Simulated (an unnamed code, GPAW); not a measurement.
# NaTaO2 (model structure): what the settings do to the optical spectrum

Aim: to see which settings the spectrum of NaTaO2 (model structure) depends on. The structure is a model built here, which may or may not match a known phase. It was built so: All Li replaced by Na and V replaced by Ta in the R-3m structure of LiVO2. The cell is first relaxed with the unnamed code.

Method: DFT, revPBE, plane-wave PAW (GPAW data sets), scalar-relativistic, RPA, optical limit, in GPAW 26.7.0.

Most raw output is cut from this account.

### 1. The structure

It takes space group R-3m (No. 166, trigonal). Conventional cell: a = 3.177 Å, b = 3.177 Å, c = 16.544 Å, α = 90.00°, β = 90.00°, γ = 120.00°. Nearest to Ta lie 6 O at 2.22 Å. Na has 6 O at 2.38 Å nearest. Nearest to O lie 3 Ta at 2.22 Å and 3 Na at 2.38 Å. All Li replaced by Na and V replaced by Ta in the R-3m structure of LiVO2. Farther neighbours and most contacts between anions are not listed.

### 2. Relaxation

Spectra hang on bond lengths, so the cell is first brought to its minimum.

This step: DFT, revPBE, plane-wave PAW, default files, scalar-relativistic, relaxation (unnamed code).

The input, input.yaml:

```yaml
crystal:
  lattice:
    - [1.5886819006, 0.9172259213, 5.5146872503]
    - [-1.5886819006, 0.9172259213, 5.5146872503]
    - [0.0, -1.8344518476, 5.5146872494]
  atoms:
    - { symbol: Ta, position: [0.5, 0.5, 0.5] }
    - { symbol: Na, position: [0.0, 0.0, 0.0] }
    - { symbol: O, position: [0.7582, 0.7582, 0.7582] }
    - { symbol: O, position: [0.2418, 0.2418, 0.2418] }
kpoints:
  mp_grid: { grid: [8, 8, 8] }
scf:
  occupations: { method: fermi_dirac, width: 0.05 }
hamiltonian:
  xc: revpbe
output:
  forces: true
  stress: true
relax:
  f_tol: 0.02
  max_steps: 50
  cell: {}
```

On the command line:

```
$ dft run input.yaml --threads 1 --pin off --max-ram 4096MiB --backend cpu --events-out ev --progress --plain --runs-dir out
```

The job ended after 29 s (1 thread of Arm Neoverse V2, shared host; peak memory 0.36 GiB).

Relaxation path:

```
step  energy less that of the first step (eV)  largest force component (eV/Å)  pressure (GPa)  volume (Å³)
   1                                   0.0000                          0.1586           -6.81        48.22
   2                                  -0.3249                          0.4165           -0.52        46.25
   3                                  -0.4120                          0.3915            0.94        44.94
   4                                  -0.4244                          0.0731           -0.01        45.64
   5                                  -0.4269                          0.0147           -0.03        45.58
   6                                  -0.4269                          0.0004            0.01        45.59
  7*                                  -0.4375                          0.0012            0.24        45.59
   8                                  -0.4383                          0.0001            0.04        45.70
   9                                  -0.4382                          0.0001            0.00        45.71
 10*                                  -0.4386                          0.0003            0.01        45.71
```

Relaxation steps marked * repeat the geometry before them on a plane-wave basis chosen anew for their cell, so energy and pressure can jump there.

Forces are held to the 12 operations that the run works with; a distortion that breaks them can't arise in this run.

```
conventional cell, symmetrised  before   after  change
                         a (Å)   3.177   2.952  -7.1 %
                         b (Å)   3.177   2.952  -7.1 %
                         c (Å)  16.544  18.170  +9.8 %
              volume (Å³/atom)   12.05   11.43  -5.2 %
```

The atoms that moved most (Å, as changes of fractional coordinates times the final cell):

```csv
atom,dx,dy,dz,length
O4,0.000,0.000,0.024,0.024
O3,0.000,0.000,-0.024,0.024
```

The relaxed structure:

```xyz
4
Lattice="1.4761 0.8522 6.0567 -1.4761 0.8522 6.0567 0.0000 -1.7044 6.0567" Properties=species:S:1:pos:R:3 pbc="T T T"
Ta    0.0000    0.0000    9.0850
Na    0.0000    0.0000    0.0000
O     0.0000    0.0000   13.7528
O     0.0000    0.0000    4.4173
```

The relaxation ends with a largest force component of 3.0e-4 eV/Å and a pressure of 0.01 GPa.

### 3. Ground state

First the ground state: is it a metal or has it a gap?

This step: DFT, revPBE, plane-wave PAW (GPAW data sets), scalar-relativistic, ground state (GPAW 26.7.0).

The input, gs.py:

```python
from ase import Atoms
from ase.dft.bandgap import bandgap
from gpaw import GPAW, PW, FermiDirac

atoms = Atoms(['Ta', 'Na', 'O', 'O'],
              cell=[[1.476067874886, 0.852208183010, 6.056691099000],
                    [-1.476067874886, 0.852208183010, 6.056691099000],
                    [0.000000000000, -1.704416371713, 6.056691098199]],
              scaled_positions=[[0.500000000000, 0.500000000000, 0.500000000000],
                                [0.000000000000, 0.000000000000, 0.000000000000],
                                [0.756892086400, 0.756892086400, 0.756892086400],
                                [0.243107913600, 0.243107913600, 0.243107913600]],
              pbc=[True, True, True])
atoms.calc = GPAW(mode=PW(450), xc='revPBE', kpts={'size': (9, 9, 9), 'gamma': True},
                  occupations=FermiDirac(0.05), maxiter=150, txt='gs.txt')
print('energy (eV)', atoms.get_potential_energy())
print('Fermi level (eV)', atoms.calc.get_fermi_level())
print('valence electrons', atoms.calc.get_number_of_electrons())
print('gap (eV)', bandgap(atoms.calc, output=None)[0])
print('direct gap (eV)', bandgap(atoms.calc, direct=True, output=None)[0])
atoms.calc.write('gs.gpw')
```

On the command line:

```
$ OMP_NUM_THREADS=1 python gs.py
```

Numbers from this step:

```
energy       : -26.36 eV
Fermi energy : 8.882 eV
electrons    : 32
```

There are states at the Fermi level within the smearing, so the occupations stay smeared and the carriers get a Drude term.

### 4. Bands for the response

At the fixed density, many empty bands are solved on the mesh of the response, since the spectrum sums over them.

This step: DFT, revPBE, plane-wave PAW (GPAW data sets), scalar-relativistic, bands at fixed density (GPAW 26.7.0).

The input, nscf.py:

```python
from ase.dft.bandgap import bandgap
from gpaw import GPAW, FermiDirac

calc = GPAW('gs.gpw').fixed_density(kpts={'size': (12, 12, 12), 'gamma': True}, nbands=46, convergence={'bands': 40},
                                    occupations=FermiDirac(0.05), txt='nscf.txt')
print('gap (eV)', bandgap(calc, output=None)[0])
print('direct gap (eV)', bandgap(calc, direct=True, output=None)[0])
print('top band over the Fermi level (eV)', min(calc.get_eigenvalues(kpt=k)[39] for k in range(len(calc.get_ibz_k_points()))) - calc.get_fermi_level())
calc.write('full.gpw', mode='all')
```

On the command line:

```
$ OMP_NUM_THREADS=1 python nscf.py
```

### 5. Dielectric function, RPA

Local fields let the induced charge screen the field inside the cell, which as a rule lowers ε, most along directions where the density is uneven.

This step: DFT, revPBE, plane-wave PAW (GPAW data sets), scalar-relativistic, RPA, optical limit (GPAW 26.7.0).

The input, df.py:

```python
from gpaw.response.df import DielectricFunction

df = DielectricFunction('full.gpw', frequencies={'type': 'nonlinear', 'domega0': 0.03, 'omega2': 8},
                        ecut=30,
                        eta=0.1,
                        nbands=40,
                        rate=0.2,
                        txt='df.txt')
for direction in ['x', 'z']:
    df.get_dielectric_function(xc='RPA', direction=direction, filename=f'df_{direction}.csv')
```

On the command line:

```
$ OMP_NUM_THREADS=1 python df.py
```

The Im ε has structure finer than the step of the table below, so its rows give means over 0.5 eV, whole bins alone (the curve runs from 0.619 to 27.3 eV). Peaks (eV: height): E ∥ x 4.07: 2.61, 6.39: 3.75, 8.27: 5.90, 8.58: 5.89, 9.15: 5.85, 9.68: 6.12, 16.34: 1.85; E ∥ z 3.02: 1.52, 7.85: 1.64, 10.17: 3.81, 12.26: 3.28, 13.51: 2.62, 17.94: 1.67, 22.72: 1.38.

Sum at mesh points, not converged in k. The Im ε by photon energy; means over each step:

| photon energy (eV) | E ∥ x | E ∥ z |
| --- | --- | --- |
| 1.0 | 34.2 | 1.44 |
| 1.5 | 10.3 | 0.427 |
| 2.0 | 3.50 | 0.229 |
| 2.5 | 2.30 | 0.549 |
| 3.0 | 1.55 | 1.21 |
| 3.5 | 1.14 | 0.694 |
| 4.0 | 2.00 | 0.531 |
| 4.5 | 1.80 | 0.729 |
| 5.0 | 1.65 | 0.623 |
| 5.5 | 1.61 | 0.588 |
| 6.0 | 2.26 | 0.523 |
| 6.5 | 3.31 | 0.920 |
| 7.0 | 3.95 | 1.18 |
| 7.5 | 5.27 | 1.29 |
| 8.0 | 5.55 | 1.39 |
| 8.5 | 5.59 | 1.71 |
| 9.0 | 5.43 | 2.32 |
| 9.5 | 5.48 | 2.85 |
| 10.0 | 3.87 | 3.62 |
| 10.5 | 2.25 | 3.62 |
| 11.0 | 1.44 | 3.14 |
| 11.5 | 1.27 | 2.71 |
| 12.0 | 1.11 | 2.92 |
| 12.5 | 1.01 | 2.77 |
| 13.0 | 1.21 | 2.28 |
| 13.5 | 1.36 | 2.43 |
| 14.0 | 1.52 | 2.17 |
| 14.5 | 1.22 | 1.76 |
| 15.0 | 1.13 | 1.31 |
| 15.5 | 1.31 | 1.12 |
| 16.0 | 1.45 | 1.34 |
| 16.5 | 1.77 | 1.54 |
| 17.0 | 1.48 | 1.57 |
| 17.5 | 1.30 | 1.44 |
| 18.0 | 1.26 | 1.53 |
| 18.5 | 1.14 | 1.23 |
| 19.0 | 0.974 | 1.04 |
| 19.5 | 0.817 | 0.860 |
| 20.0 | 0.741 | 0.696 |
| 20.5 | 0.722 | 0.735 |
| 21.0 | 0.783 | 0.925 |
| 21.5 | 0.933 | 0.997 |
| 22.0 | 1.03 | 1.09 |
| 22.5 | 1.10 | 1.23 |
| 23.0 | 0.968 | 1.26 |
| 23.5 | 0.812 | 1.12 |
| 24.0 | 0.616 | 0.962 |
| 24.5 | 0.541 | 0.993 |
| 25.0 | 0.527 | 1.05 |
| 25.5 | 0.569 | 0.902 |
| 26.0 | 0.580 | 0.731 |
| 26.5 | 0.527 | 0.722 |
| 27.0 | 0.469 | 0.662 |

### 6. Carrier damping, 0.01 eV

The Drude term's damping is changed.

df.py, as its differences from that of step 5:

```diff
@@ -6,5 +6,5 @@
                         nbands=40,
-                        rate=0.2,
+                        rate=0.01,
                         txt='df.txt')
-for direction in ['x', 'z']:
+for direction in ['x']:
     df.get_dielectric_function(xc='RPA', direction=direction, filename=f'df_{direction}.csv')
```

On the command line:

```
$ OMP_NUM_THREADS=1 python df.py
```

The Im ε has structure finer than the step of the table below, so its rows give means over 1 eV, whole bins alone (the curve runs from 0.619 to 27.3 eV). Peaks (eV: height): base run 4.1: 2.61, 6.4: 3.75, 8.3: 5.90, 8.6: 5.89, 9.2: 5.85, 9.7: 6.12, 16.3: 1.85; carrier damping, 0.01 eV 4.1: 2.37, 6.4: 3.69, 8.3: 5.87, 8.6: 5.87, 9.2: 5.83, 9.7: 6.10, 16.3: 1.85.

The runs together. Im ε against photon energy; means over each step:

```
photon energy (eV)  base run  carrier damping, 0.01 eV
                 2      4.12                      1.92
                 3      1.59                     0.980
                 4      1.74                      1.49
                 5      1.61                      1.48
                 6      2.43                      2.35
                 7      4.13                      4.08
                 8      5.43                      5.40
                 9      5.40                      5.38
                10      4.02                      4.01
                11      1.56                      1.55
                12      1.10                      1.09
                13      1.19                      1.18
                14      1.44                      1.43
                15      1.18                      1.17
                16      1.51                      1.50
                17      1.49                      1.49
                18      1.25                      1.25
                19     0.966                     0.964
                20     0.756                     0.754
                21     0.793                     0.791
                22      1.02                      1.02
                23     0.983                     0.982
                24     0.633                     0.632
                25     0.531                     0.530
                26     0.575                     0.574
```

### 7. Broadening, 0.3 eV

The broadening is typed; it stands in for lifetimes and for the finite mesh, and it sets peak heights.

df.py, as its differences from that of step 6:

```diff
@@ -4,5 +4,5 @@
                         ecut=30,
-                        eta=0.1,
+                        eta=0.3,
                         nbands=40,
-                        rate=0.01,
+                        rate=0.2,
                         txt='df.txt')
```

On the command line:

```
$ OMP_NUM_THREADS=1 python df.py
```

The Im ε has structure finer than the step of the table below, so its rows give means over 1 eV, whole bins alone (the curve runs from 0.619 to 27.3 eV). Peaks (eV: height): base run 4.1: 2.61, 6.4: 3.75, 8.3: 5.90, 8.6: 5.89, 9.2: 5.85, 9.7: 6.12, 16.3: 1.85; broadening, 0.3 eV 8.2: 5.25.

The runs together. The Im ε by photon energy; means over each step:

```csv
photon energy (eV),base run,"broadening, 0.3 eV"
2,4.12,5.60
3,1.59,2.03
4,1.74,1.84
5,1.61,1.80
6,2.43,2.48
7,4.13,3.96
8,5.43,5.09
9,5.40,5.06
10,4.02,3.74
11,1.56,1.77
12,1.10,1.24
13,1.19,1.25
14,1.44,1.39
15,1.18,1.24
16,1.51,1.46
17,1.49,1.45
18,1.25,1.23
19,0.966,0.983
20,0.756,0.796
21,0.793,0.822
22,1.02,0.983
23,0.983,0.931
24,0.633,0.662
25,0.531,0.558
26,0.575,0.563
```

### 8. A changed input

In this try the input is made faulty on purpose, to show what that does.

df.py, as its differences from that of step 7:

```diff
@@ -4,3 +4,3 @@
                         ecut=30,
-                        eta=0.3,
+                        eta=2.0,
                         nbands=40,
```

On the command line:

```
$ OMP_NUM_THREADS=1 python df.py
```

The run finished. A setting was moved off its sound value on purpose, so it serves as a test and not as the result.

The fault put into the input: a broadening of electronvolts.

The cure is to go back to the base run's input.

The Im ε has structure finer than the step of the table below, so its rows give means over 0.5 eV, whole bins alone (the curve runs from 0.619 to 27.3 eV). Peaks (eV: height): sound run 4.07: 2.61, 6.39: 3.75, 8.27: 5.90, 8.58: 5.89, 9.15: 5.85, 9.68: 6.12, 16.34: 1.85; this run 8.33: 3.16.

The runs together. Table of Im ε by photon energy; means over each step:

| photon energy (eV) | sound run | this run |
| --- | --- | --- |
| 1.0 | 34.2 | 20.8 |
| 1.5 | 10.3 | 8.77 |
| 2.0 | 3.50 | 5.49 |
| 2.5 | 2.30 | 3.99 |
| 3.0 | 1.55 | 3.15 |
| 3.5 | 1.14 | 2.67 |
| 4.0 | 2.00 | 2.42 |
| 4.5 | 1.80 | 2.31 |
| 5.0 | 1.65 | 2.31 |
| 5.5 | 1.61 | 2.39 |
| 6.0 | 2.26 | 2.53 |
| 6.5 | 3.31 | 2.70 |
| 7.0 | 3.95 | 2.89 |
| 7.5 | 5.27 | 3.05 |
| 8.0 | 5.55 | 3.14 |
| 8.5 | 5.59 | 3.15 |
| 9.0 | 5.43 | 3.08 |
| 9.5 | 5.48 | 2.91 |
| 10.0 | 3.87 | 2.68 |
| 10.5 | 2.25 | 2.41 |
| 11.0 | 1.44 | 2.15 |
| 11.5 | 1.27 | 1.93 |
| 12.0 | 1.11 | 1.75 |
| 12.5 | 1.01 | 1.62 |
| 13.0 | 1.21 | 1.53 |
| 13.5 | 1.36 | 1.46 |
| 14.0 | 1.52 | 1.41 |
| 14.5 | 1.22 | 1.37 |
| 15.0 | 1.13 | 1.34 |
| 15.5 | 1.31 | 1.32 |
| 16.0 | 1.45 | 1.30 |
| 16.5 | 1.77 | 1.27 |
| 17.0 | 1.48 | 1.23 |
| 17.5 | 1.30 | 1.19 |
| 18.0 | 1.26 | 1.13 |
| 18.5 | 1.14 | 1.08 |
| 19.0 | 0.974 | 1.02 |
| 19.5 | 0.817 | 0.975 |
| 20.0 | 0.741 | 0.935 |
| 20.5 | 0.722 | 0.904 |
| 21.0 | 0.783 | 0.883 |
| 21.5 | 0.933 | 0.866 |
| 22.0 | 1.03 | 0.847 |
| 22.5 | 1.10 | 0.823 |
| 23.0 | 0.968 | 0.790 |
| 23.5 | 0.812 | 0.752 |
| 24.0 | 0.616 | 0.710 |
| 24.5 | 0.541 | 0.672 |
| 25.0 | 0.527 | 0.637 |
| 25.5 | 0.569 | 0.607 |
| 26.0 | 0.580 | 0.579 |
| 26.5 | 0.527 | 0.552 |
| 27.0 | 0.469 | 0.527 |

### 9. Coarser mesh, 8×8×8

The spectrum is a sum over the zone, so the mesh is the first thing to converge.

This step: DFT, revPBE, plane-wave PAW (GPAW data sets), scalar-relativistic, bands at fixed density (GPAW 26.7.0).

nscf.py, as its differences from that of step 4:

```diff
@@ -3,3 +3,3 @@
 
-calc = GPAW('gs.gpw').fixed_density(kpts={'size': (12, 12, 12), 'gamma': True}, nbands=46, convergence={'bands': 40},
+calc = GPAW('gs.gpw').fixed_density(kpts={'size': (8, 8, 8), 'gamma': True}, nbands=46, convergence={'bands': 40},
                                     occupations=FermiDirac(0.05), txt='nscf.txt')
```

On the command line:

```
$ OMP_NUM_THREADS=1 python nscf.py
```

### 10. Dielectric function on the coarser mesh, 8×8×8

A change of the response mesh tests the sum over the zone.

This step: DFT, revPBE, plane-wave PAW (GPAW data sets), scalar-relativistic, RPA, optical limit (GPAW 26.7.0).

df.py, as its differences from that of step 8:

```diff
@@ -4,3 +4,3 @@
                         ecut=30,
-                        eta=2.0,
+                        eta=0.1,
                         nbands=40,
```

On the command line:

```
$ OMP_NUM_THREADS=1 python df.py
```

The sum runs over mesh points 0.31 Å⁻¹ apart with no interpolation, so peaks are partly noise of the mesh, and the Drude plasma energy, a sum over the Fermi surface, isn't converged.

The Im ε has structure finer than the step of the table below, so its rows give means over 1 eV, whole bins alone (the curve runs from 0.619 to 27.3 eV). Peaks (eV: height): base run 4.1: 2.61, 6.4: 3.75, 8.3: 5.90, 8.6: 5.89, 9.2: 5.85, 9.7: 6.12, 16.3: 1.85; dielectric function on the coarser mesh, 8×8×8 4.1: 2.92, 5.2: 2.27, 6.1: 3.31, 7.1: 5.22, 8.1: 6.18, 9.0: 6.28, 16.1: 1.94.

The runs together. Im ε against photon energy; means over each step:

| photon energy (eV) | base run | dielectric function on the coarser mesh, 8×8×8 |
| --- | --- | --- |
| 2 | 4.12 | 6.46 |
| 3 | 1.59 | 1.82 |
| 4 | 1.74 | 1.84 |
| 5 | 1.61 | 1.77 |
| 6 | 2.43 | 2.31 |
| 7 | 4.13 | 4.10 |
| 8 | 5.43 | 5.67 |
| 9 | 5.40 | 5.34 |
| 10 | 4.02 | 3.97 |
| 11 | 1.56 | 1.63 |
| 12 | 1.10 | 0.988 |
| 13 | 1.19 | 1.33 |
| 14 | 1.44 | 1.40 |
| 15 | 1.18 | 1.10 |
| 16 | 1.51 | 1.63 |
| 17 | 1.49 | 1.51 |
| 18 | 1.25 | 1.21 |
| 19 | 0.966 | 1.01 |
| 20 | 0.756 | 0.742 |
| 21 | 0.793 | 0.774 |
| 22 | 1.02 | 1.06 |
| 23 | 0.983 | 0.959 |
| 24 | 0.633 | 0.642 |
| 25 | 0.531 | 0.537 |
| 26 | 0.575 | 0.575 |

### 11. Summary of results

In words: The carriers' damping of 0.2 eV is typed, not computed; it shapes the response at the lowest energies. The run has no spin polarisation; magnetic order or correlation, untested here, could change the spectrum. Spin-orbit coupling is left out although heavy atoms are present. The curves end at 27 eV, about where the summed bands run out. In this version of GPAW the matrix elements of the optical limit are incomplete, which can lower ε − 1 by up to a tenth where first-row anions or d states rule, and shift it by more in d metals. GPAW's carrier term has the form −ωp²/(ω + i·rate)², which damps like twice the rate and fails at low energy, so the curves leave the lowest energies out. In the base run the sum runs over mesh points 0.21 Å⁻¹ apart with no interpolation, so peaks are partly noise of the mesh, and the Drude plasma energy, a sum over the Fermi surface, isn't converged.

[Machine, clock and banner lines and Python warnings are left out of the logs.]

[Logs are printed without paths, hosts, clocks, repeated set-up lines and the standing remarks that a program may print on its own settings, such as how far it seeks lower states.]

[Hosts, paths, dates, database ids (printed as entryN), source tags and the programs' standing remarks are cut or masked in the printed files.]
